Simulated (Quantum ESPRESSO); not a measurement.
# CaF2 (Fluorite): a worked LO-TO splitting

How high does the longitudinal optical mode of CaF2 (Fluorite) lie, given the transverse one, the Born charge and ε∞?

Program: Quantum ESPRESSO 7.5. Level of theory: DFT LDA, scalar-relativistic, plane waves, PseudoDojo norm-conserving pseudopotentials. Results are calculated unless marked as measured.

## (1) Set-up

Symmetry: Fm-3m, No. 225, cubic system. The conventional cell has a = 5.320 Å, b = 5.320 Å, c = 5.320 Å, α = 90.00°, β = 90.00°, γ = 90.00°. Nearest to Ca lie 8 F at 2.30 Å. F has 4 Ca at 2.30 Å nearest. Farther neighbours and most contacts between anions are not listed.

As a file:

```
CELL_PARAMETERS angstrom
-2.66021 0.00000 2.66021
0.00000 2.66021 2.66021
-2.66021 2.66021 0.00000
ATOMIC_POSITIONS crystal
Ca 0.00000 0.00000 0.00000
F 0.75000 0.75000 0.75000
F 0.25000 0.25000 0.25000
```

This is the cell after its relaxation at this level of theory, not the database cell from which that began.

## (2) What the response run gave

A linear-response run on the relaxed cell, with the response to an electric field; only its zone-centre results are used. Cutoff 84 Ry, k mesh 8×8×8.

What it wrote:

```text
[banners, grids, parts of the stress and lines that vanish by symmetry left out]
Program PHONON v.7.5
     Reading xml data from directory:

[...]
Exchange-correlation= PW
                           (   1   4   0   0   0   0   0)
[...]
kinetic-energy cut-off    =      84.0000  Ry
     charge density cut-off    =     336.0000  Ry
     convergence threshold     =      1.0E-18
[...]
Exchange-correlation= PW
                           (   1   4   0   0   0   0   0)
[...]
q = (   0.0000000   0.0000000   0.0000000 )
     49 Sym.Ops. (with q -> -q+G )
     G cutoff =  860.3386  (  26469 G-vectors)     FFT grid: ( 45, 45, 45)
     number of k points=    29
[...]
Mode symmetry, O_h (m-3m)  point group:
[...]
Dielectric constant
[...]
End of electric fields calculation
          Dielectric constant in cartesian axis
          (       2.364570363       0.000000000       0.000000000 )
          (       0.000000000       2.364570363      -0.000000000 )
          (       0.000000000      -0.000000000       2.364570363 )
          Effective charges (d Force / dE) in cartesian axis without acoustic sum rule applied (asr)
           atom    1  Ca    Mean Z*:        2.38214
      Ex  (        2.38214       -0.00000       -0.00000 )
      Ey  (       -0.00000        2.38214        0.00000 )
      Ez  (       -0.00000        0.00000        2.38214 )
           atom    2  F     Mean Z*:       -1.19082
      Ex  (       -1.19082        0.00000        0.00000 )
      Ey  (        0.00000       -1.19082       -0.00000 )
      Ez  (        0.00000       -0.00000       -1.19082 )
           atom    3  F     Mean Z*:       -1.19082
      Ex  (       -1.19082        0.00000        0.00000 )
      Ey  (        0.00000       -1.19082       -0.00000 )
      Ez  (        0.00000       -0.00000       -1.19082 )
          Effective charges Sum: Mean:        0.00050
[...]
Effective charges (d Force / dE) in cartesian axis with asr applied:
           atom    1  Ca    Mean Z*:        2.38198
[...]
atom    2  F     Mean Z*:       -1.19099
[...]
atom    3  F     Mean Z*:       -1.19099
[...]
Representation #   1 modes #   1   2   3
[...]
End of self-consistent calculation
     Convergence has been achieved
     Representation #   2 modes #   4   5   6
[...]
End of self-consistent calculation
     Convergence has been achieved
     Representation #   3 modes #   7   8   9
[...]
End of self-consistent calculation
     Convergence has been achieved
[...]
Dielectric constant in cartesian axis
          (       2.364570363       0.000000000       0.000000000 )
          (       0.000000000       2.364570363      -0.000000000 )
          (       0.000000000      -0.000000000       2.364570363 )
          Effective charges (d Force / dE) in cartesian axis without acoustic sum rule applied (asr)
           atom    1  Ca    Mean Z*:        2.38214
      Ex  (        2.38214       -0.00000       -0.00000 )
      Ey  (       -0.00000        2.38214        0.00000 )
      Ez  (       -0.00000        0.00000        2.38214 )
           atom    2  F     Mean Z*:       -1.19082
      Ex  (       -1.19082        0.00000        0.00000 )
      Ey  (        0.00000       -1.19082       -0.00000 )
      Ez  (        0.00000       -0.00000       -1.19082 )
           atom    3  F     Mean Z*:       -1.19082
      Ex  (       -1.19082        0.00000        0.00000 )
      Ey  (        0.00000       -1.19082       -0.00000 )
      Ez  (        0.00000       -0.00000       -1.19082 )
          Effective charges Sum: Mean:        0.00050
[...]
Effective charges (d Force / dE) in cartesian axis with asr applied:
           atom    1  Ca    Mean Z*:        2.38198
[...]
atom    2  F     Mean Z*:       -1.19099
[...]
atom    3  F     Mean Z*:       -1.19099
[...]
q = (    0.000000000   0.000000000   0.000000000 )
[...]
freq (    1) =      -0.075464 [THz] =      -2.517221 [cm-1]
     freq (    2) =      -0.075464 [THz] =      -2.517221 [cm-1]
     freq (    3) =      -0.075464 [THz] =      -2.517221 [cm-1]
     freq (    4) =       8.358838 [THz] =     278.820828 [cm-1]
     freq (    5) =       8.358838 [THz] =     278.820828 [cm-1]
     freq (    6) =       8.358838 [THz] =     278.820828 [cm-1]
     freq (    7) =      10.180173 [THz] =     339.574018 [cm-1]
     freq (    8) =      10.180173 [THz] =     339.574018 [cm-1]
     freq (    9) =      10.180173 [THz] =     339.574018 [cm-1]
[...]
Mode symmetry, O_h (m-3m)  point group:
     freq (   1-   3) =         -2.5  [cm-1]   --> T_1u G_15  G_4- I
     freq (   4-   6) =        278.8  [cm-1]   --> T_1u G_15  G_4- I
     freq (   7-   9) =        339.6  [cm-1]   --> T_2g G_25' G_5+ R

   JOB DONE.
```

```csv
quantity,value
cell volume Ω (Å³),37.651
mass of Ca (u),40.078
mass of F (u),18.998
"Born charge of Ca, raw (e)",2.382
"Born charge of F, raw (e)",-1.191
ε∞,2.365
ω(TO) after the sum rule (cm⁻¹),278.8
```

## (3) The calculation

The charges must sum to zero over the cell; taking off their mean, 0.000 e, leaves Z* = 2.382 e on Ca. In the polar mode Ca moves against the two F, so the reduced mass is μ = 40.08 × 38.00 / 78.07 = 19.505 u.

A longitudinal wave builds up a field that adds to the restoring force: ω(LO)² = ω(TO)² + 4π Z*² / (μ Ω ε∞), in Hartree atomic units. With μ = 35555 electron masses and Ω = 254.08 bohr³ the second term is 3.3376e-06 Ha², or 160769 cm⁻² (1 Ha = 219474.6 cm⁻¹).

So ω(LO) = √(77746 + 160769) = 488.4 cm⁻¹, and by the Lyddane-Sachs-Teller relation ε₀ = ε∞ (ω(LO)/ω(TO))² = 7.25.

## (4) Check against the program

The analysis program adds the same non-analytic term to the full matrix, here for q along (1 0 0).

What it wrote:

```text
[banners, grids, parts of the stress and lines that vanish by symmetry left out]
[banner, memory and clock lines left out]
Program DYNMAT v.7.5

     Reading Dynamical Matrix from file g.dyn
     ...Force constants read
     ...epsilon and Z* read

     Polarizability (A^3 units)
     multiply by 0.687353 for Clausius-Mossotti correction
         4.088503    0.000000    0.000000
         0.000000    4.088503   -0.000000
         0.000000   -0.000000    4.088503

     IR activities are in (D/A)^2/amu units

# mode   [cm-1]    [THz]      IR
    1     -0.00   -0.0000    0.0000
    2     -0.00   -0.0000    0.0000
[...]
8    339.59   10.1806    0.0000
    9    488.39   14.6416    6.7112

[end of the log left out, with the tail of the file of modes that dynmat.x writes under the same name]
```

ε₀ comes from the program's run without a direction of q.

```csv
quantity,by hand,program
ω(LO) (cm⁻¹),488.4,488.4
ε₀,7.25,7.25
```

## (5) Outcome

| Quantity | Value |
| --- | --- |
| TO mode | 278.8 cm⁻¹ |
| LO mode | 488.4 cm⁻¹ |
| static dielectric constant | 7.254 |

The LO mode of CaF2 (Fluorite) lies at 488 cm⁻¹, 210 cm⁻¹ above the TO mode; the formula meets the program within 0.1 cm⁻¹, as it must for a cubic crystal with one polar mode. ω(LO)² − ω(TO)² goes with Z*²/ε∞: an error of 5 % in ε∞ would move the LO mode by 7.9 cm⁻¹, and semilocal functionals tend to overestimate ε∞. These are harmonic values at zero temperature, at the volume of this functional, for the structure held cubic; stability elsewhere in the zone is no part of this calculation.

Wall times in the study that this comes from, which may hold more runs than are used here (LDA, CaF2, 3 atoms, k-mesh 8×8×8, cutoff 84 Ry), on shared hosts:

| program | run | hardware | runs | wall time |
| --- | --- | --- | --- | --- |
| Quantum ESPRESSO's pw.x | SCF | 4 MPI ranks of Intel Xeon 6975P-C (Granite Rapids) | 1 | 7.2 s |
| Quantum ESPRESSO's ph.x | phonons by linear response | 4 MPI ranks of Intel Xeon 6975P-C (Granite Rapids) | 1 | 2 min |
| Quantum ESPRESSO's dynmat.x | zone-centre modes, IR and Raman | 1 thread of Intel Xeon 6975P-C (Granite Rapids) | 2 | 0.64 to 0.65 s each |

Each time is that of one step. Some steps read the files of earlier runs, which need not all be listed here.

[Host names and launcher messages were left out of these logs when they were recorded.]

[Logs are printed without paths, hosts, clocks, repeated set-up lines and the standing remarks that a program may print on its own settings, such as how far it seeks lower states.]

[Hosts, paths, dates, database ids (printed as entryN), source tags and the programs' standing remarks are cut or masked in the printed files.]
